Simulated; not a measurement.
A series of runs on HgC2S2N2 (C2/m).

```yaml
crystal:
  lattice:
    - [5.43900, -2.02100, 0.00000]
    - [5.43900, 2.02100, 0.00000]
    - [-0.59217, 0.00000, 6.40770]
  atoms:
    - { symbol: Hg, position: [0.00000, 0.00000, 0.00000] }
    - { symbol: C, position: [0.26615, 0.26615, 0.22334] }
    - { symbol: C, position: [0.73385, 0.73385, 0.77666] }
    - { symbol: S, position: [0.13201, 0.13201, 0.32598] }
    - { symbol: S, position: [0.86799, 0.86799, 0.67402] }
    - { symbol: N, position: [0.36340, 0.36340, 0.15691] }
    - { symbol: N, position: [0.63660, 0.63660, 0.84309] }
```

Geometry: measured cell, ions relaxed with PBE. The runs that relaxed it are not among those shown. Spin-orbit coupling is left out unless a run names it.

Gaps on one mesh (4×4×2 mesh, 587 empty bands, screening to 150 eV, PAW set soft_1 files) as the start is changed. Program: an electronic-structure code.

```csv
run,U (eV),start gap (eV),G0W0 gap (eV)
PBE,0,2.210,4.016
"PBE+U(Hg-d,2)",2,2.232,4.033
"PBE+U(Hg-d,5)",5,2.255,4.059
```

Question: Fit the last column against U by a straight line and predict the withheld run, PBE+U(Hg-d,3) (U = 3). How good is the prediction?

Least squares: the means are x = 2.333 and y = 4.036 eV; Σ(x − x̄)(y − ȳ) = 0.1084 and Σ(x − x̄)² = 12.67, so the slope is 0.00856.

G0W0: 4.016 +0.00856 x eV, with an r.m.s. residual of 0.000 eV. It predicts 4.042 eV; the run gave 4.042 eV, a miss of +0.000 eV, 0 % of the range of the series. The prediction is good.

The slopes are 0.009 (start) and 0.009 (G0W0) eV per unit.

Limits: not at the basis limit; d shell near the gap, gap tends to lie low; no spin-orbit coupling; coarse k mesh.

Wall times in the study that this comes from, which may hold more runs than are used here (G0W0, HgC2S2N2, 7 atoms, k-mesh 4×4×2, cutoff 420 eV, 587 empty bands, screening cutoff 150 eV, contour deformation), all on 1 × NVIDIA H100 80GB HBM3 (shared by up to 6 runs) with 2 threads of AMD EPYC 7R13 (Zen 3), shared host:

| level | runs | wall time |
| --- | --- | --- |
| PBE | 1 | 34 s |
| PBE+U | 3 | 33 to 78 s each |

[Paths, hosts, dates, memory and timing lines, banners, echoed tables and standing remarks are left out of the program output.]

[Logs are printed without paths, hosts, clocks, repeated set-up lines and the standing remarks that a program may print on its own settings, such as how far it seeks lower states.]

[Runs of the session that timed out or met a known fault of the program may be left out.]

[Cells called generated may have been cut or substituted from an entry of the Crystallography Open Database or the Materials Project.]

[Hosts, paths, dates, database ids (printed as entryN), source tags and the programs' standing remarks are cut or masked in the printed files.]
